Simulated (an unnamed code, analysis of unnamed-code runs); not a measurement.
# AlN (P6_3mc): Cr_Al, q = 0, part 2 of 2

Aim: the structure, spin and electronic states of Cr_Al in AlN (P6_3mc) with charge 0. The model is a cell of 96 host atoms with 1 Al taken out and 1 Cr put in.

unnamed code; plane-wave PAW DFT, PBEsol; relaxation and single points of a defect supercell.

So far: Starting point; Geometry, PBEsol.

### Step 3. Single point on the relaxed structure

Level of this step: plane-wave PAW DFT, PBEsol; single point of a neutral defect supercell on the structure relaxed with PBEsol (unnamed code).

This run also reports how far each state near the gap is spread, and the spin density at the nuclei.

q0_M3.point/input.yaml

```yaml
crystal:
  checkpoint: "../q0_M3.relax_smeared.run"
  host: checkpoint
basis:
  ecutwfc: 420
  xc_grid: 2
hamiltonian:
  xc: pbesol
kpoints:
  mp_grid: { grid: [1, 1, 1] }
magnetization:
  spin_polarized: true
  initial_magnetization: 3
  spin_locking: { lock_magnetization: hard }
scf:
  occupations: { method: fermi_dirac, width: 0.01 }
  max_iter: 60
output:
  forces: true
  eigenvalues: true
  charged_corrections:
    epsilon: [4.5, 4.5, 4.73]
    static_epsilon: [8.21, 8.21, 9.77]
    defect_position: [0.666667, 0.666667, 0.4985]
  eigenstates: { localisation: true }
  populations: true
  efg: {}
  band_densities: [{ bands: [v1, v1] }, { bands: [c1, c1] }]
  write_density: true
  write_potential: true
  volumetric_format: npy
checkpoint:
  read: "../q0_M3.relax_smeared.run"
  write: "../q0_M3.point.run"
  compress: false
  write_wavefunctions: false
  write_every: 100000
```

Started as:

```console
> dft run input.yaml --threads 4 --pin off --max-ram 7536MiB --backend cpu --events-out ev --progress --plain --runs-dir out
```

Numbers of over 12 decimals in the logs are rounded to 6 here.

What it wrote:

```text
[...]
crystal.checkpoint: the structure is that of <dir>, a `relax` run, at its step 14: its result, under pbesol at a charge of 0 e; 96 atoms read, 1 with a starting moment; crystal.structure_sha256 for this input is
[...]
Crystal: 96 atoms, lattice volume = 1004.303 Å³
Basis set: ecut = 420 eV, 19593 PW (Γ), exchange–correlation on 150×150×144 points (8 copies of the dense FFT grid, shifted against one another)
Bands: 295, of which v1, the nominal top of the filled ones, is band 198 counted from 1 (197 counted from 0)
Symmetry: 1 space group operations
[...]
k-points: 1
[...]
Stability of the state it starts from, as read at its close in the collinear treatment: not read negative (Ritz values of 1 − χ₀K, real part plus size of imaginary part, from 0.30 to 0.34, by its mixing steps under no symmetry); [...]
Starting moments: Σ|m| = 3 μB on 1 of 96 sites; this step starts from the density that it was given
[...]
SCF iter   1: F=—  HF=-46306.442046 eV  |F-HF|=—  |Δ(HF+E_count)|=         —  Δρ=2.11e-6 (↑2.11e-6 ↓1.23e-6)  dr2=7.74e-8  dr2_m=7.05e-9  M=3.000 μB ∫|m|=3.245 μB  β_m=0.30  ethr=6.21e-11  ⟨swp⟩=4.5  Hψ=1394  notcnv=0
[...]
SCF iter   2: F=-46306.442046 eV  HF=-46306.442046 eV  |F-HF|=2.98e-9  |Δ(HF+E_count)|=   1.04e-8  Δρ=1.29e-6 (↑1.29e-6 ↓5.33e-7)  dr2=1.65e-8  dr2_m=3.66e-9  M=3.000 μB ∫|m|=3.245 μB  ethr=1.96e-11  ⟨swp⟩=6.0  Hψ=2371  notcnv=0
SCF 1 converged in 2 iterations: F = -46306.442046 eV  dr2 = 1.65e-8
[...]
SCF converged after 2 iterations
[...]
Magnetization: 3.0000 μB (199.0000 up, 196.0000 down)
Absolute magnetization: 3.2503 μB (∫|ρ↑−ρ↓|, with the PAW one-centre terms)
[...]
Per-site moments (μB) at R_I (Å): [(3.3382349514034346e-5, 0.779784), (1.0181865499845674e-5, 0.780006), (5.341567868054744e-5, 0.779883), [... 93 left out ...]
Free energy (F): -46306.442046 eV
[...]
Internal energy: -46306.442032 eV  (E = F + TS)
E sigma→0 (E₀):  -46306.442039 eV
Entropy (-TS):   -0.000014 eV (-0.000 meV/atom)
Fermi energy:    9.782913 (↑ 9.782913, ↓ 8.999509) eV
[...]
--- Forces (eV/Å), atoms counted from 1 ---
  atom   1  Al    -0.00030928     0.00023489     0.00017433
  atom   2  Al    -0.00017909     0.00045143     0.00031215
  [... 72 atoms left out ...]
  atom  75  Al     0.00033164     0.00048065    -0.00102144
  [... 1 atom left out ...]
  atom  77  Cr    -0.00183922     0.00294218     0.00060806
  [... 2 atoms left out ...]
  atom  80  N     -0.00039054     0.00046839    -0.00015878
  [... 1 atom left out ...]
  atom  82  N     -0.00168363    -0.00182759    -0.00107066
  atom  83  N      0.00170534    -0.00093789    -0.00207882
  atom  84  N      0.00228313     0.00094271     0.00082735
  atom  85  Al    -0.00002633     0.00016650     0.00003074
  atom  86  Al     0.00013995    -0.00071504    -0.00090209
  atom  87  Al    -0.00071502     0.00026381    -0.00017583
  [... 4 atoms left out ...]
  atom  92  N     -0.00195089    -0.00076426    -0.00017769
  [... 4 atoms left out ...]
  max |Σ_I F_I| component: 2.37e-4 eV/Å
--- PAW observables at the nuclei: V_zz in 10²¹ V/m², potentials from the cell's mean, atoms counted from 1 ---
  [... 148 lines on atoms farther from the defect left out ...]
  atom  75  Al V_zz =    +0.732311   η = 0.4534   by run symmetry: allowed
            electrostatic potential = -1231.327568 V   contact ρ = 10039.994014 e/Å³   contact ρ_s (e/Å³): all electrons +0.102104, valence +0.103470
  [... 2 lines on atoms farther from the defect left out ...]
  atom  77  Cr V_zz =    +8.467284   η = 0.7452   by run symmetry: allowed
[...]
atom  80  N  V_zz =    +0.544512   η = 0.1371   by run symmetry: allowed
[...]
atom  82  N  V_zz =    -1.218420   η = 0.4169   by run symmetry: allowed
[...]
atom  83  N  V_zz =    +1.285772   η = 0.7014   by run symmetry: allowed
[...]
atom  84  N  V_zz =    -1.217690   η = 0.4048   by run symmetry: allowed
[...]
atom  85  Al V_zz =    +0.720093   η = 0.2879   by run symmetry: allowed
[...]
atom  86  Al V_zz =    +0.698380   η = 0.4562   by run symmetry: allowed
[...]
atom  87  Al V_zz =    +0.720327   η = 0.2845   by run symmetry: allowed
[...]
atom  92  N  V_zz =    +1.404424   η = 0.4399   by run symmetry: allowed
[...]
--- Band table (eV) ---
[...]
--- Löwdin populations: 96 sites ---
  site symbol       q [e]    m [muB]
     0     Al      1.9227     0.0003
     1     Al      1.9224     0.0003
  [... 72 atoms left out ...]
    74     Al      1.9431     0.0107
  [... 1 atom left out ...]
    76     Cr     12.9278     2.6848
  [... 2 atoms left out ...]
    79      N      6.0069    -0.0022
  [... 1 atom left out ...]
    81      N      5.9712     0.0418
    82      N      5.9167    -0.0068
    83      N      5.9720     0.0424
    84     Al      1.9378     0.0119
    85     Al      1.9348     0.0094
    86     Al      1.9378     0.0119
  [... 4 atoms left out ...]
    91      N      5.9172    -0.0130
  [... 4 atoms left out ...]
  spilling = 0.007984 (of n_electrons = 395.000000)
--- Band densities, each state counted as filled ---
  window                                       electrons  max residual (eV)  cut levels
  bands: [v1, v1]                    1.000000 + 1.000000             3.2e-5           0
  bands: [c1, c1]                    1.000000 + 1.000000             2.9e-5           0
```

Wall time 9.9 s (4 threads of AMD EPYC 9R45, shared host); peak memory 1.9 GiB.

From eigenstates.tsv, first k-point; energies on the run's zero. The participation number counts the atoms that a state is spread over, of 96; bands count from 0.

```csv
spin,band,energy (eV),occupation,participation,largest share on,share
down,190,6.555,1.00,41.8,N33,0.05
down,191,6.574,1.00,35.4,N80,0.04
down,192,6.585,1.00,41.2,N31,0.04
down,193,6.878,1.00,57.7,N24,0.03
down,194,6.883,1.00,58.8,N71,0.02
down,195,7.107,1.00,58.5,N19,0.02
down,196,10.892,0.00,3.0,Cr77,0.57
down,197,10.993,0.00,2.0,Cr77,0.71
down,198,11.056,0.00,2.0,Cr77,0.70
down,199,11.161,0.00,3.9,Cr77,0.50
down,200,11.280,0.00,56.5,Cr77,0.09
up,193,6.868,1.00,55.7,N71,0.03
up,194,6.870,1.00,56.0,N24,0.03
up,195,7.095,1.00,57.3,N19,0.03
up,196,8.575,1.00,2.0,Cr77,0.71
up,197,8.665,1.00,1.9,Cr77,0.72
up,198,9.687,1.00,2.8,Cr77,0.58
up,199,9.879,0.00,2.8,Cr77,0.58
up,200,10.110,0.00,2.8,Cr77,0.59
up,201,11.244,0.00,94.6,N59,0.01
up,202,12.096,0.00,84.9,Al53,0.02
up,203,12.100,0.00,84.9,Al89,0.02
```

Under PBEsol at the zone centre alone, the highest filled state is spin up, spread over 3 of 96 atoms, and the lowest empty one, 0.19 eV above it, is spin up, spread over 3 of 96 atoms.

Löwdin populations of the atoms near the centre, and their excess over far atoms of the same element, which can also hold differences between inequivalent host sites (the log counts sites from 0):

```csv
atom,distance from the centre (Å),electrons,excess
Cr77,0.05,12.928,-
N92,1.91,5.917,-0.094
N83,1.94,5.917,-0.095
N82,1.97,5.971,-0.040
N84,1.97,5.972,-0.039
N80,3.06,6.007,-0.004
Al86,3.07,1.935,0.011
Al85,3.07,1.938,0.014
```

The largest moments in the atoms' spheres: Cr77 2.14, N84 0.01, N82 0.01, N11 0.00, N35 0.00, N92 0.00 μB.

Isotropic hyperfine couplings from the contact spin densities (Fermi contact term with core polarisation, no dipolar part), the largest:

```csv
atom,isotope,distance from the centre (Å),contact spin density (e/Å³),A (MHz)
Cr77,53Cr,0.05,-1.85,23.1
Al52,27Al,3.12,0.233,13.4
Al78,27Al,3.12,0.232,13.4
Al87,27Al,3.07,0.145,8.3
Al85,27Al,3.07,0.143,8.3
Al30,27Al,3.14,0.133,7.6
Al28,27Al,3.14,0.130,7.5
Al74,27Al,3.09,0.122,7.0
Al73,27Al,3.09,0.102,5.9
Al75,27Al,3.09,0.102,5.9
```

Spin density in the ac plane at fractional y = 0.667, through the centre, with atoms of Al and N and Cr within 0.45 Å of it.

Ten even steps from '0' (-0.1 e/Å³) to '9' (3.0 e/Å³), each cell a mean:
```
000000000000000000000000000000
000000000000000000000000000000
000000000000000000000000000000
000000000000000000000000000000
000000000000000000000000000000
000000000000000000000000000000
000000000000000000000000000000
000000000000000000000000000000
000000000000000000000000000000
000000000000000000000000000000
000000000000000000121100000000
000000000000000000279410000000
000000000000000000268410000000
000000000000000000011100000000
000000000000000000000000000000
000000000000000000000000000000
000000000000000000000000000000
000000000000000000000000000000
000000000000000000000000000000
000000000000000000000000000000
000000000000000000000000000000
000000000000000000000000000000
000000000000000000000000000000
000000000000000000000000000000
```
Columns run along a (10.8 Å), rows up along c (10.0 Å). Atoms in or near the plane, at fractional coordinates: Al at (0.00, 0.25), Al at (0.17, 0.50), N at (0.17, 0.19), N at (0.00, 0.44), Al at (0.00, 0.75), Al at (0.17, 0.00), N at (0.17, 0.69), N at (0.00, 0.94), Al at (0.50, 0.25), Cr at (0.67, 0.49), N at (0.67, 0.19), N at (0.49, 0.44), Al at (0.50, 0.75), Al at (0.67, 0.00) and more.

Electrostatic potential energy in the ac plane at fractional y = 0.667, through the centre, with atoms of Al and N and Cr within 0.45 Å of it. With pseudopotentials it is smooth inside the atoms' cores, unlike the true potential.

Values in eV, 13 rows by 16 columns, each cell a mean:
```
-36  -3  -4  -5   6  11  10 -24 -36  -3  -4  -5   7  11  10 -23
-10   8   6   7  11  11  11  -3 -10   8   6   7  11  11  11  -3
 -4   2   9  10  10  10   5  -5  -4   3   9  10  10  10   6  -5
 -2  -3 -29 -16  10  10   4  -5  -2  -3 -29 -15  10  11   5  -5
  2   5 -21 -10  11  12  10   4   2   5 -21  -9  11  12  10   4
 10   4  -4  -3   7  11  10  10  10   4 -15  -8   8  11  10  10
-17  -3   0  -4   4  10  10 -11 -13  -8 -31 -27   4  11  10  -7
-31   3  -2   0   9  12  10 -24 -26   3 -12  -6   9  12  11 -18
 -2   7  10  10  11  11   9  -1  -2   7   9  10  11  11   9   0
 -1  -1  -5   1  10  10   3  -4  -1  -1  -7   0  10  10   4  -4
 -4   0 -37 -23  10  11   7  -3  -4   0 -37 -22  10  11   8  -3
  9   8  -4   1  10  11  11   9   9   8  -3   1  10  11  11   9
  5   0  -2  -5   5  10  10   7   5   0  -2  -5   5  10  10   8
```
Columns run along a (10.8 Å; values clipped at the 3rd and 97th percentile), rows up along c (10.0 Å). Atoms in or near the plane, at fractional coordinates: Al at (0.00, 0.25), Al at (0.17, 0.50), N at (0.17, 0.19), N at (0.00, 0.44), Al at (0.00, 0.75), Al at (0.17, 0.00), N at (0.17, 0.69), N at (0.00, 0.94), Al at (0.50, 0.25), Cr at (0.67, 0.49), N at (0.67, 0.19), N at (0.49, 0.44), Al at (0.50, 0.75), Al at (0.67, 0.00) and more.

Valence density in the ac plane at fractional y = 0.667, through the centre, with atoms of Al and N and Cr within 0.45 Å of it. It is the smooth field of the valence electrons, not physical close to the nuclei.

Values in e/Å³, 13 rows by 16 columns, each cell a mean:
```
 3  1  0  0  0  0  0  2  3  1  0  0  0  0  0  2
 1  0  0  0  0  0  0  1  1  0  0  0  0  0  0  1
 0  0  0  0  0  0  0  0  0  0  0  0  0  0  0  0
 0  1  2  2  0  0  0  0  0  1  3  2  0  0  0  0
 0  1  2  1  0  0  0  0  0  1  2  1  0  0  0  0
 0  0  0  0  0  0  0  0  0  0  2  1  0  0  0  0
 2  1  0  0  0  0  0  2  2  1 13  7  0  0  0  1
 3  1  0  0  0  0  0  2  2  1  2  1  0  0  0  2
 1  0  0  0  0  0  0  0  1  0  0  0  0  0  0  0
 0  0  1  1  0  0  0  0  0  0  1  1  0  0  0  0
 0  1  3  2  0  0  0  0  0  1  3  2  0  0  0  0
 0  0  1  1  0  0  0  0  0  0  1  1  0  0  0  0
 1  0  0  0  0  0  0  0  1  0  0  0  0  0  0  0
```
Columns run along a (10.8 Å), rows up along c (10.0 Å). Atoms in or near the plane, at fractional coordinates: Al at (0.00, 0.25), Al at (0.17, 0.50), N at (0.17, 0.19), N at (0.00, 0.44), Al at (0.00, 0.75), Al at (0.17, 0.00), N at (0.17, 0.69), N at (0.00, 0.94), Al at (0.50, 0.25), Cr at (0.67, 0.49), N at (0.67, 0.19), N at (0.49, 0.44), Al at (0.50, 0.75), Al at (0.67, 0.00) and more.

From the caveats of place-levels on the PBEsol run of this state at the zone centre alone, each cut to its opening words:

- charge 0 (3 μB): its only k-point is the zone centre, where a defect's energies can be off by tenths of an eV or more
- charge 0 (3 μB): flagged: stability check not made

### Step 4. Summary of results

| Property | Result |
| --- | --- |
| charge | 0 |
| total moment | 3.00 μB, locked in the input |
| energy gained in the first finished relaxation of this state as set up | 2.67 eV, from the randomly displaced start |
| largest displacement from the ideal sites | 0.09 Å |
| neighbours of Cr77 | N 1.94, N 1.95, N 1.95, N 1.95, N 3.01, Al 3.04, Al 3.04, Al 3.06 Å |
| move of Cr77 off its site | 0.05 Å |
| highest filled state at the first k-point | spin up, spread over 3 of 96 atoms |
| lowest empty state at the first k-point | 0.19 eV above it, spin up, spread over 3 of 96 atoms |
| largest moment in an atom's sphere | 2.14 μB on Cr77 |
| largest contact hyperfine coupling | 23 MHz (53Cr, Cr77) |

At charge 0 the cell relaxes by 2.67 eV from its start (a figure that depends in part on that start) in its first finished relaxation; after the last one (PBEsol) atoms stand up to 0.09 Å from the ideal sites; at the first k-point the highest filled state is spread over 3 of 96 atoms and the lowest empty one lies 0.19 eV above it. place-levels (PBEsol) holds charge 0 at 3 μB. The energy fell by 2.665 eV from the randomly displaced start; against the sites as typed, N84 ends farthest off, by 0.09 Å, once the mean shift is taken out. What this leaves open: sampling at the zone centre alone can move energies of charged and open-shell states by tenths of an eV or more in cells of this size; PBEsol makes the gap too small and tends to spread out bound carriers.

[Logs are printed without paths, hosts, clocks, repeated set-up lines and the standing remarks that a program may print on its own settings, such as how far it seeks lower states.]

[Hosts, paths, dates, database ids (printed as entryN), source tags and the programs' standing remarks are cut or masked in the printed files.]

[A defect's name tells the site on which it was built; relaxed atoms can leave that site.]

[For some hosts the program warned that the k-mesh of the response run may be too coarse for force constants and the static dielectric constant; such warnings are not shown here.]
